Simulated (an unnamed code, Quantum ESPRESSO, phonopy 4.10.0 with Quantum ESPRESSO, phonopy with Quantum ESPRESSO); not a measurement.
**CsCaF3 (Pm-3m): converging finite-displacement phonons**

Wanted: convergence of finite-displacement phonons of CsCaF3 (Pm-3m).

Main program and level: Quantum ESPRESSO 7.5; DFT LDA, scalar-relativistic, plane waves, JTH PAW pseudopotentials (first level).

## 1. The starting structure

The structure is cubic, space group Pm-3m (No. 221). Conventional cell: a = 4.521 Å, b = 4.521 Å, c = 4.521 Å, α = 90.00°, β = 90.00°, γ = 90.00°. Nearest to Cs lie 12 F at 3.20 Å. Nearest to Ca lie 6 F at 2.26 Å. Nearest to F lie 2 Ca at 2.26 Å and 4 Cs at 3.20 Å. Farther neighbours and most contacts between anions are not listed.

## 2. A first look

A cheap run with smearing and empty bands tells whether the crystal has a gap, which sets the smearing width and the k meshes later on.

This step: DFT LDA, scalar-relativistic, plane waves, PAW; PAW set soft_1 (unnamed code).

Contents of input.yaml:

```yaml
crystal:
  lattice:
    - [4.52053103, 0.0, 0.0]
    - [0.0, 4.52053103, 0.0]
    - [0.0, 0.0, 4.52053103]
  atoms:
    - { symbol: Cs, position: [0.0, 0.0, 0.0] }
    - { symbol: Ca, position: [0.5, 0.5, 0.5] }
    - { symbol: F, position: [0.0, 0.5, 0.5] }
    - { symbol: F, position: [0.5, 0.0, 0.5] }
    - { symbol: F, position: [0.5, 0.5, 0.0] }
kpoints:
  mp_grid: { grid: [4, 4, 4] }
hamiltonian:
  xc: lda
  pseudopotentials: { kind: paw, paw: { folder: soft_1 }, xc_functional: pbe }
scf:
  occupations: { method: gaussian, width: 0.1 }
output:
  forces: true
  stress: true
  eigenvalues: true
```

On the command line:

```
> dft run input.yaml --threads 2 --pin off --max-ram 5120MiB --backend cpu --events-out ev --progress --plain --runs-dir out
```

Numbers of over 12 decimals in the logs are rounded to 6 here.

Log:

```text
Engine: dft, aarch64-unknown-linux-gnu
Pseudopotentials: kind: paw
Pseudopotential: Cs, paw, valence charge 9, recommended cutoff 420 eV (normal), soft_1/Cs.paw
Pseudopotential: Ca, paw, valence charge 10, recommended cutoff 420 eV (normal), soft_1/Ca.paw
Pseudopotential: F, paw, valence charge 7, recommended cutoff 420 eV (normal), soft_1/F.paw
Functional definition: SPW92
  exchange = slater_x
  correlation = pw_c
Crystal: 5 atoms, lattice volume = 92.378 Å³
Basis set: ecut = 420 eV, 1839 PW (Γ)
Bands: 25, of which v1, the nominal top of the filled ones, is band 20 counted from 1 (19 counted from 0)
Symmetry: 48 space group operations
Space group: Pm-3m (ITA 221), of the structure as read, at distance tolerance 4.5e-5 Å
k-points: 10 of 64
Non-local potential: Cs, projectors of the file, l = 0: 3, l = 1: 2, l = 2: 2, l = 3: 2
Non-local potential: Ca, projectors of the file, l = 0: 3, l = 1: 2, l = 2: 2
[...]
Σ components = -9668.153130   (vs F -9668.153130, Δ=0.00e0)
--- Forces (eV/Å), atoms counted from 1 ---
  atom   1  Cs    -0.00000000     0.00000000     0.00000000
  atom   2  Ca     0.00000000     0.00000000     0.00000000
  atom   3  F      0.00000000     0.00000000     0.00000000
  atom   4  F      0.00000000    -0.00000000    -0.00000000
  atom   5  F      0.00000000     0.00000000    -0.00000000
  max |Σ_I F_I| component: 1.09e-28 eV/Å
--- Stress (GPa, compression-positive) ---
       -4.097238       0.000000       0.000000
        0.000000      -4.097238       0.000000
        0.000000       0.000000      -4.097238
  P = ⅓ Tr σ = -4.0972 GPa (-40.972 kbar)
--- Band table (eV; the first three rows and the last of 10) ---
  k-point 0: bands = [... 16 lower, 1.8604, 2.2336, 2.2336, 2.2336, 9.0796, 10.2641, 10.2641, 10.6429]
  k-point 1: bands = [... 16 lower, 1.8174, 1.8417, 2.1365, 2.1365, 9.9070, 10.7038, 10.8346, 11.0990]
  k-point 2: bands = [... 16 lower, 1.8629, 1.8629, 2.0041, 2.0041, 10.7769, 11.0795, 11.2611, 11.7247]
  k-point 9: bands = [... 16 lower, 1.7906, 2.2541, 2.2541, 2.2541, 11.0593, 11.0593, 11.0593, 12.2703]
[key lines of the parts left out:]
SCF converged after 9 iterations
Free energy (F): -9668.153130 eV
Fermi energy:    5.667700 eV
```

The job ended after 0.89 s (2 threads of Arm Neoverse V2, shared host; peak memory 0.32 GiB).

Numbers from this step:

```yaml
pressure: -4.097 GPa
gap_on_the_k_mesh: 6.825 eV
volume_per_atom: 18.48 Å³
```

A gap of 6.8 eV opens on this mesh, so the crystal is taken as an insulator; the start stands at -4.1 GPa.

## 3. The level's own cell, Quantum ESPRESSO LDA

A level has its own equilibrium cell, which is sought here. Plane waves with JTH PAW potentials: the basis doesn't move with the atoms and converges with the cutoff.

This step: DFT LDA, scalar-relativistic, plane waves, JTH PAW pseudopotentials (Quantum ESPRESSO 7.5).

Contents of relax.py:

```python
import os
import numpy as np
from ase.io import read, write
from ase.calculators.espresso import Espresso, EspressoProfile
from ase.constraints import FixSymmetry
from ase.optimize import BFGS
from ase.filters import FrechetCellFilter

def calculator(label):
    return Espresso(profile=EspressoProfile(command='mpirun -n 2 pw.x -nk 2', pseudo_dir=os.path.abspath('pseudo')), directory=label,
                    pseudopotentials={'Cs': 'Cs.upf', 'Ca': 'Ca.upf', 'F': 'F.upf'}, kpts=(4, 4, 4),
                    input_data=dict(ecutwfc=68.0, ecutrho=340.0, occupations='smearing', smearing='gaussian', degauss=0.002, conv_thr=1e-10,
                                    mixing_beta=0.7, electron_maxstep=200, tprnfor=True, tstress=True))

atoms = read('POSCAR')
atoms.set_constraint(FixSymmetry(atoms, symprec=1e-3))
atoms.calc = calculator('relax')
opt = BFGS(FrechetCellFilter(atoms), trajectory='relax.traj')
if not opt.run(fmax=0.002, steps=80):
    raise RuntimeError('relaxation not converged')
print('cell', atoms.cell.cellpar().round(4), 'volume per atom', round(atoms.get_volume() / len(atoms), 4))
```

Contents of POSCAR:

```
Cs Ca F 
 1.0000000000000000
     4.5205310299999999    0.0000000000000000    0.0000000000000000
     0.0000000000000000    4.5205310299999999    0.0000000000000000
     0.0000000000000000    0.0000000000000000    4.5205310299999999
 Cs  Ca  F  
   1   1   3
Direct
  0.0000000000000000  0.0000000000000000  0.0000000000000000
  0.5000000000000000  0.5000000000000000  0.5000000000000000
  0.0000000000000000  0.5000000000000000  0.5000000000000000
  0.5000000000000000  0.0000000000000000  0.5000000000000000
  0.5000000000000000  0.5000000000000000  0.0000000000000000
```

On the command line:

```
> python relax.py
```

Log:

```text
[clock times left out]
Step          Energy          fmax
BFGS:    0    -9649.750590        0.489635
BFGS:    1    -9649.759874        0.466502
BFGS:    2    -9649.835390        0.074814
BFGS:    3    -9649.839056        0.007993
BFGS:    4    -9649.838666        0.000408
cell [ 4.4041  4.4041  4.4041 90.     90.     90.    ] volume per atom 17.0847
```

Hardware: 2 MPI ranks.

Relaxation path:

| step | energy less that of the first step (eV) | volume (Å³) |
| --- | --- | --- |
| 1 | 0.0000 | 92.38 |
| 2 | -0.0093 | 91.99 |
| 3 | -0.0848 | 84.53 |
| 4 | -0.0885 | 85.52 |
| 5 | -0.0881 | 85.42 |

| conventional cell, symmetrised | before | after | change |
| --- | --- | --- | --- |
| a (Å) | 4.521 | 4.404 | -2.6 % |
| b (Å) | 4.521 | 4.404 | -2.6 % |
| c (Å) | 4.521 | 4.404 | -2.6 % |
| volume (Å³/atom) | 18.48 | 17.08 | -7.5 % |

Final coordinates:

```xyz
5
Lattice="4.4041 0.0000 0.0000 0.0000 4.4041 0.0000 0.0000 0.0000 4.4041" Properties=species:S:1:pos:R:3 pbc="T T T"
Cs    0.0000    0.0000    0.0000
Ca    2.2021    2.2021    2.2021
F     0.0000    2.2021    2.2021
F     2.2021    0.0000    2.2021
F     2.2021    2.2021    0.0000
```

Numbers from this step:

```
volume per atom : 17.08 Å³
```

The cutoff is raised for this step, since the stress converges more slowly than the forces and a low one would shrink the cell.

## 4. Forces on displaced atoms, k mesh 5×5×5

At the zone centre all cells move alike, so single atoms of the unit cell are moved, by 0.02 Å along the few directions that symmetry leaves unlike.

Contents of forces.py:

```python
import os
import numpy as np
from ase.io import read, write
from ase.calculators.espresso import Espresso, EspressoProfile
from glob import glob

def calculator(label):
    return Espresso(profile=EspressoProfile(command='mpirun -n 2 pw.x -nk 2', pseudo_dir=os.path.abspath('pseudo')), directory=label,
                    pseudopotentials={'Cs': 'Cs.upf', 'Ca': 'Ca.upf', 'F': 'F.upf'}, kpts=(5, 5, 5),
                    input_data=dict(ecutwfc=50.0, ecutrho=250.0, occupations='smearing', smearing='gaussian', degauss=0.002, conv_thr=1e-10,
                                    mixing_beta=0.7, electron_maxstep=200, tprnfor=True, tstress=False))

forces = []
for name in sorted(glob('POSCAR-*')):
    atoms = read(name, format='vasp')
    atoms.calc = calculator(name.replace('POSCAR', 'disp'))
    forces.append(atoms.get_forces())
    print(name, 'energy', round(atoms.get_potential_energy(), 6), 'eV  largest force', round(float(abs(forces[-1]).max()), 5), 'eV/A', flush=True)
np.save('forces.npy', np.array(forces))
```

Contents of POSCAR:

```
Cs Ca F 
 1.0000000000000000
     4.4041226999999994    0.0000000000000000    0.0000000000000000
     0.0000000000000000    4.4041226999999994    0.0000000000000000
     0.0000000000000000    0.0000000000000000    4.4041226999999994
 Cs  Ca  F  
   1   1   3
Direct
  0.0000000000000000  0.0000000000000000  0.0000000000000000
  0.5000000000000000  0.5000000000000000  0.5000000000000000
  0.0000000000000000  0.5000000000000000  0.5000000000000000
  0.5000000000000000  0.0000000000000000  0.5000000000000000
  0.5000000000000000  0.5000000000000000  0.0000000000000000
```

Contents of displace.py:

```python
import phonopy
from phonopy.interface.calculator import read_crystal_structure, write_supercells_with_displacements

cell, info = read_crystal_structure('POSCAR', interface_mode='vasp')
ph = phonopy.Phonopy(cell, supercell_matrix=[1, 1, 1], primitive_matrix='P')
ph.generate_displacements(distance=0.02)
write_supercells_with_displacements('vasp', ph.supercell, ph.supercells_with_displacements)
ph.save('phonopy_disp.yaml')
print(len(ph.supercells_with_displacements), 'displaced supercells of', len(ph.supercell), 'atoms')
```

On the command line:

```
> python displace.py
> python forces.py
```

Log:

```text
POSCAR-001 energy -9649.698836 eV  largest force 0.04031 eV/A
POSCAR-002 energy -9649.697476 eV  largest force 0.17653 eV/A
POSCAR-003 energy -9649.698261 eV  largest force 0.12148 eV/A
```

The largest force components lie between 0.040 and 0.18 eV/Å. The forces are taken at 50 Ry, well under the cutoff of the relaxation, so they carry a larger basis error.

## 5. From forces to phonons, k mesh 5×5×5

Forces over shifts give the constants, symmetry fills in the rest, and the drift of the forces is removed so that the acoustic modes vanish at Γ.

Contents of phonons.py:

```python
import numpy as np
import phonopy

ph = phonopy.load('phonopy_disp.yaml', produce_fc=False, is_nac=False)
f = np.load('forces.npy')
ph.forces = f - f.mean(axis=1, keepdims=True)
ph.produce_force_constants()
ph.symmetrize_force_constants()
ph.run_qpoints([[0, 0, 0]])
print('THz', np.round(ph.qpoints.frequencies[0], 3))
ph.set_irreps([0, 0, 0], degeneracy_tolerance=0.05)
ph.show_irreps()
```

On the command line:

```
> python phonons.py
```

Log:

```text
THz [-0.    -0.     0.     2.914  2.914  2.914  3.67   3.67   3.67   5.211
  5.211  5.211 12.231 12.231 12.231]

-------------------------------
  Irreducible representations
-------------------------------
q-point: [0. 0. 0.]
Point group: m-3m
Point group at q-point: m-3m

Original rotation matrices:

     1         2         3         4         5         6
 --------  --------  --------  --------  --------  --------
  1  0  0  -1  0  0   0 -1  0   0  1  0  -1  0  0   1  0  0
  0  1  0   0 -1  0   1  0  0  -1  0  0   0 -1  0   0  1  0
  0  0  1   0  0 -1   0  0  1   0  0 -1   0  0  1   0  0 -1

     7         8         9        10        11        12
 --------  --------  --------  --------  --------  --------
  0  1  0   0 -1  0   1  0  0  -1  0  0   0 -1  0   0  1  0
 -1  0  0   1  0  0   0 -1  0   0  1  0  -1  0  0   1  0  0
  0  0  1   0  0 -1   0  0 -1   0  0  1   0  0 -1   0  0  1

    13        14        15        16        17        18
 --------  --------  --------  --------  --------  --------
 -1  0  0   1  0  0   0  1  0   0 -1  0   0  0  1   0  0 -1
  0  1  0   0 -1  0   1  0  0  -1  0  0   1  0  0  -1  0  0
  0  0 -1   0  0  1   0  0 -1   0  0  1   0  1  0   0 -1  0

    19        20        21        22        23        24
 --------  --------  --------  --------  --------  --------
  0  0  1   0  0 -1   0  0  1   0  0 -1   0  0  1   0  0 -1
  0 -1  0   0  1  0  -1  0  0   1  0  0   0  1  0   0 -1  0
  1  0  0  -1  0  0   0 -1  0   0  1  0  -1  0  0   1  0  0

    25        26        27        28        29        30
 --------  --------  --------  --------  --------  --------
  0  0 -1   0  0  1   0  0 -1   0  0  1   0  0 -1   0  0  1
  1  0  0  -1  0  0   0 -1  0   0  1  0  -1  0  0   1  0  0
  0 -1  0   0  1  0  -1  0  0   1  0  0   0  1  0   0 -1  0

    31        32        33        34        35        36
 --------  --------  --------  --------  --------  --------
  0  0 -1   0  0  1   0  1  0   0 -1  0   1  0  0  -1  0  0
[...]
37        38        39        40        41        42
 --------  --------  --------  --------  --------  --------
[...]
43        44        45        46        47        48
 --------  --------  --------  --------  --------  --------
[...]
Transformation matrix:

 1.000  0.000  0.000
 0.000  1.000  0.000
 0.000  0.000  1.000

Rotation matrices after transformation matrix:

     E         i        C4        S4       C4^2       sgh
 --------  --------  --------  --------  --------  --------
[...]
C4        S4       C4^2       sgh       C2        sgd
 --------  --------  --------  --------  --------  --------
[...]
C4^2       sgh       C2        sgd       C3        S6
 --------  --------  --------  --------  --------  --------
[...]
C2        sgd       C3        S6        C4        S4
 --------  --------  --------  --------  --------  --------
[...]
C3        S6        C2        sgd       C3        S6
 --------  --------  --------  --------  --------  --------
[...]
C4        S4        C3        S6        C4        S4
 --------  --------  --------  --------  --------  --------
[...]
0  1  0   0 -1  0   0  0  1   0  0 -1   0  0  1   0  0 -1
  1  0  0  -1  0  0   1  0  0  -1  0  0   0 -1  0   0  1  0

    C3        S6        C2        sgd       C3        S6
 --------  --------  --------  --------  --------  --------
  0 -1  0   0  1  0  -1  0  0   1  0  0   0 -1  0   0  1  0
  0  0  1   0  0 -1   0  0  1   0  0 -1   0  0 -1   0  0  1
 -1  0  0   1  0  0   0  1  0   0 -1  0   1  0  0  -1  0  0

    C2        sgd       C3        S6        C4        S4
 --------  --------  --------  --------  --------  --------
 -1  0  0   1  0  0   0  1  0   0 -1  0   1  0  0  -1  0  0
  0  0 -1   0  0  1   0  0 -1   0  0  1   0  0 -1   0  0  1
  0 -1  0   0  1  0  -1  0  0   1  0  0   0  1  0   0 -1  0

Character table:

  1 (  -0.000): T1u
    ( 3,   0.0) ( 3, 180.0) ( 1,   0.0) ( 1, 180.0) ( 1, 180.0) ( 1,   0.0)
    ( 1,   0.0) ( 1, 180.0) ( 1, 180.0) ( 1,   0.0) ( 1, 180.0) ( 1,   0.0)
    ( 1, 180.0) ( 1,   0.0) ( 1, 180.0) ( 1,   0.0) ( 0,   0.0) ( 0,   0.0)
    ( 1, 180.0) ( 1,   0.0) ( 0,   0.0) ( 0,   0.0) ( 1,   0.0) ( 1, 180.0)
    ( 0,   0.0) ( 0,   0.0) ( 1, 180.0) ( 1,   0.0) ( 0,   0.0) ( 0,   0.0)
    ( 1,   0.0) ( 1, 180.0) ( 0,   0.0) ( 0,   0.0) ( 1,   0.0) ( 1, 180.0)
    ( 0,   0.0) ( 0,   0.0) ( 1, 180.0) ( 1,   0.0) ( 0,   0.0) ( 0,   0.0)
    ( 1, 180.0) ( 1,   0.0) ( 0,   0.0) ( 0,   0.0) ( 1,   0.0) ( 1, 180.0)

  4 (   2.914): T1u
    ( 3,   0.0) ( 3, 180.0) ( 1,   0.0) ( 1, 180.0) ( 1, 180.0) ( 1,   0.0)
    ( 1,   0.0) ( 1, 180.0) ( 1, 180.0) ( 1,   0.0) ( 1, 180.0) ( 1,   0.0)
    ( 1, 180.0) ( 1,   0.0) ( 1, 180.0) ( 1,   0.0) ( 0,   0.0) ( 0,   0.0)
    ( 1, 180.0) ( 1,   0.0) ( 0,   0.0) ( 0,   0.0) ( 1,   0.0) ( 1, 180.0)
    ( 0,   0.0) ( 0,   0.0) ( 1, 180.0) ( 1,   0.0) ( 0,   0.0) ( 0,   0.0)
    ( 1,   0.0) ( 1, 180.0) ( 0,   0.0) ( 0,   0.0) ( 1,   0.0) ( 1, 180.0)
    ( 0,   0.0) ( 0,   0.0) ( 1, 180.0) ( 1,   0.0) ( 0,   0.0) ( 0,   0.0)
    ( 1, 180.0) ( 1,   0.0) ( 0,   0.0) ( 0,   0.0) ( 1,   0.0) ( 1, 180.0)

  7 (   3.670): T2u
[...]
10 (   5.211): T1u
[...]
13 (  12.231): T1u
    ( 3,   0.0) ( 3, 180.0) ( 1,   0.0) ( 1, 180.0) ( 1, 180.0) ( 1,   0.0)
    ( 1,   0.0) ( 1, 180.0) ( 1, 180.0) ( 1,   0.0) ( 1, 180.0) ( 1,   0.0)
    ( 1, 180.0) ( 1,   0.0) ( 1, 180.0) ( 1,   0.0) ( 0,   0.0) ( 0,   0.0)
    ( 1, 180.0) ( 1,   0.0) ( 0,   0.0) ( 0,   0.0) ( 1,   0.0) ( 1, 180.0)
    ( 0,   0.0) ( 0,   0.0) ( 1, 180.0) ( 1,   0.0) ( 0,   0.0) ( 0,   0.0)
    ( 1,   0.0) ( 1, 180.0) ( 0,   0.0) ( 0,   0.0) ( 1,   0.0) ( 1, 180.0)
    ( 0,   0.0) ( 0,   0.0) ( 1, 180.0) ( 1,   0.0) ( 0,   0.0) ( 0,   0.0)
    ( 1, 180.0) ( 1,   0.0) ( 0,   0.0) ( 0,   0.0) ( 1,   0.0) ( 1, 180.0)
```

Numbers from this step:

| Item | Value |
| --- | --- |
| highest optical zone-centre mode (no LO-TO term) | 408 cm⁻¹ |
| lowest optical zone-centre mode | 97.21 cm⁻¹ |

No LO-TO term; unit eigenvectors of the mass-weighted matrix. The modes at Γ (shares of kinetic energy by element, %):

| mode | frequency (cm⁻¹) | symmetry | Cs % | Ca % | F % |
| --- | --- | --- | --- | --- | --- |
| 1 | 0.0 | T1u | 58 | 17 | 25 |
| 2 | 0.0 | T1u | 58 | 17 | 25 |
| 3 | 0.0 | T1u | 58 | 17 | 25 |
| 4 | 97.2 | T1u | 42 | 17 | 41 |
| 5 | 97.2 | T1u | 42 | 17 | 41 |
| 6 | 97.2 | T1u | 42 | 17 | 41 |
| 7 | 122.4 | T2u | 0 | 0 | 100 |
| 8 | 122.4 | T2u | 0 | 0 | 100 |
| 9 | 122.4 | T2u | 0 | 0 | 100 |
| 10 | 173.8 | T1u | 1 | 37 | 62 |
| 11 | 173.8 | T1u | 1 | 37 | 62 |
| 12 | 173.8 | T1u | 1 | 37 | 62 |
| 13 | 408.0 | T1u | 0 | 28 | 72 |
| 14 | 408.0 | T1u | 0 | 28 | 72 |
| 15 | 408.0 | T1u | 0 | 28 | 72 |

Displacements in mode 5 (97.2 cm⁻¹), the largest set to 1:
```
Cs1  0.05  0.61  0.56
Ca2 -0.06 -0.71 -0.65
F3  -0.06 -1.00 -0.92
F4  -0.08 -0.77 -0.92
F5  -0.08 -1.00 -0.71
```

Displacements in mode 15 (408.0 cm⁻¹), the largest set to 1:
```
Cs1  0.00  0.00  0.00
Ca2  0.00  0.16 -0.43
F3   0.00  0.02 -0.05
F4   0.00 -0.37 -0.05
F5   0.00  0.02  1.00
```

The lowest optical mode at Γ lies at 97 cm⁻¹.

## 6. Displaced cells, k mesh 1×1×1

Forces are sums over the zone, so the k mesh is scanned at a fixed cell.

forces.py: that of step 4 with these lines changed.

```diff
@@ -7,4 +7,4 @@
 def calculator(label):
-    return Espresso(profile=EspressoProfile(command='mpirun -n 2 pw.x -nk 2', pseudo_dir=os.path.abspath('pseudo')), directory=label,
-                    pseudopotentials={'Cs': 'Cs.upf', 'Ca': 'Ca.upf', 'F': 'F.upf'}, kpts=(5, 5, 5),
+    return Espresso(profile=EspressoProfile(command='mpirun -n 2 pw.x', pseudo_dir=os.path.abspath('pseudo')), directory=label,
+                    pseudopotentials={'Cs': 'Cs.upf', 'Ca': 'Ca.upf', 'F': 'F.upf'}, kpts=(1, 1, 1),
                     input_data=dict(ecutwfc=50.0, ecutrho=250.0, occupations='smearing', smearing='gaussian', degauss=0.002, conv_thr=1e-10,
```

POSCAR is that of step 4.

displace.py is that of step 4.

On the command line:

```
> python displace.py
> python forces.py
```

Log:

```text
POSCAR-001 energy -9643.812704 eV  largest force 0.0698 eV/A
POSCAR-002 energy -9643.81374 eV  largest force 0.17309 eV/A
POSCAR-003 energy -9643.812367 eV  largest force 0.10899 eV/A
```

The largest force components lie between 0.070 and 0.17 eV/Å.

## 7. Force constants by phonopy, k mesh 1×1×1

phonons.py is that of step 5.

On the command line:

```
> python phonons.py
```

Log:

```text
THz [-12.289 -12.289 -12.289 -10.474 -10.474 -10.474  -3.53   -3.53   -3.53
  -0.      0.      0.      8.268   8.268   8.268]

-------------------------------
  Irreducible representations
-------------------------------
q-point: [0. 0. 0.]
Point group: m-3m
Point group at q-point: m-3m

Original rotation matrices:

     1         2         3         4         5         6
 --------  --------  --------  --------  --------  --------
  1  0  0  -1  0  0   0 -1  0   0  1  0  -1  0  0   1  0  0
  0  1  0   0 -1  0   1  0  0  -1  0  0   0 -1  0   0  1  0
  0  0  1   0  0 -1   0  0  1   0  0 -1   0  0  1   0  0 -1

     7         8         9        10        11        12
 --------  --------  --------  --------  --------  --------
[...]
13        14        15        16        17        18
 --------  --------  --------  --------  --------  --------
[...]
37        38        39        40        41        42
[...]
43        44        45        46        47        48
[...]
Transformation matrix:

 1.000  0.000  0.000
[...]
C2        sgd       C3        S6        C4        S4
[...]
C3        S6        C2        sgd       C3        S6
[...]
C4        S4        C3        S6        C4        S4
[...]
C3        S6        C2        sgd       C3        S6
 --------  --------  --------  --------  --------  --------
[...]
C2        sgd       C3        S6        C4        S4
 --------  --------  --------  --------  --------  --------
[...]
0  0 -1   0  0  1   0  0 -1   0  0  1   0  0 -1   0  0  1
  0 -1  0   0  1  0  -1  0  0   1  0  0   0  1  0   0 -1  0

Character table:

  1 ( -12.289): T1u
    ( 3,   0.0) ( 3, 180.0) ( 1,   0.0) ( 1, 180.0) ( 1, 180.0) ( 1,   0.0)
    ( 1,   0.0) ( 1, 180.0) ( 1, 180.0) ( 1,   0.0) ( 1, 180.0) ( 1,   0.0)
    ( 1, 180.0) ( 1,   0.0) ( 1, 180.0) ( 1,   0.0) ( 0,   0.0) ( 0,   0.0)
[...]
4 ( -10.474): T2u
[...]
7 (  -3.530): T1u
[...]
10 (  -0.000): T1u
[...]
13 (   8.268): T1u
[...]
( 0,   0.0) ( 0,   0.0) ( 1, 180.0) ( 1,   0.0) ( 0,   0.0) ( 0,   0.0)
    ( 1, 180.0) ( 1,   0.0) ( 0,   0.0) ( 0,   0.0) ( 1,   0.0) ( 1, 180.0)
```

The highest optical mode goes from 408 cm⁻¹ in the first run to 276 cm⁻¹ in the same cell. An imaginary mode of 410i cm⁻¹ appears.

(Continued in part 2 of 2.)

[Host names and launcher messages were left out of these logs when they were recorded.]

[Logs are printed without paths, hosts, clocks, repeated set-up lines and the standing remarks that a program may print on its own settings, such as how far it seeks lower states.]

[Hosts, paths, dates, database ids (printed as entryN), source tags and the programs' standing remarks are cut or masked in the printed files.]
